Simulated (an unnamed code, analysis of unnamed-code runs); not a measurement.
Entries from a set of simulations; values are calculated unless marked as measured.

**Be3N2 (P6_3/mmc), V_Be hop (2.3 Å): barriers by charge state**

The cell holds 119 atoms: 71 Be and 48 N. Its edges and angles: a = 9.829 Å, b = 9.829 Å, c = 9.710 Å, α = 90.0°, β = 90.0°, γ = 120.0°. It derives from Be3N2 (space group P6_3/mmc). Nearest the centre at fractional (0.500, 0.583, 0.664): Be105 at 0.84 Å, N117 at 1.26 Å, N111 at 1.78 Å, Be48 at 2.11 Å, Be106 at 2.13 Å, N118 at 2.28 Å, N30 at 2.29 Å, Be94 at 2.36 Å.

* method: plane-wave PAW DFT, PBEsol; nudged elastic band between two relaxed defect structures (and 2 further levels or steps)
* program: the unnamed code and analysis of the unnamed code runs 0.2.0
* settings of one run: cutoff 420 eV, 1×1×1 k-mesh, smearing width 0.01 eV, hop length ideal 2.33603 Å, images 5, climbing True, optimiser quadratic models, initial path idpp, NEB f tol 0.04 eV/Å, PAW set soft 2
* cost: 2 runs, 52 min in all on 4 threads of Arm Neoverse V2, shared host (the runs of this entry)
* notes: One k-point samples the zone, so gaps and level spacings can miss the band edges. The program’s warnings: symmetry auto disabled.
* barrier at charge minus 2: 2.65 eV
* barrier at charge 0: 1.88 eV

The barrier is lowest at charge 0 (1.88 eV) and highest at −2 (2.65 eV). No image-charge correction is applied.

[Hosts, paths, dates, database ids (printed as entryN), source tags and the programs' standing remarks are cut or masked in the printed files.]
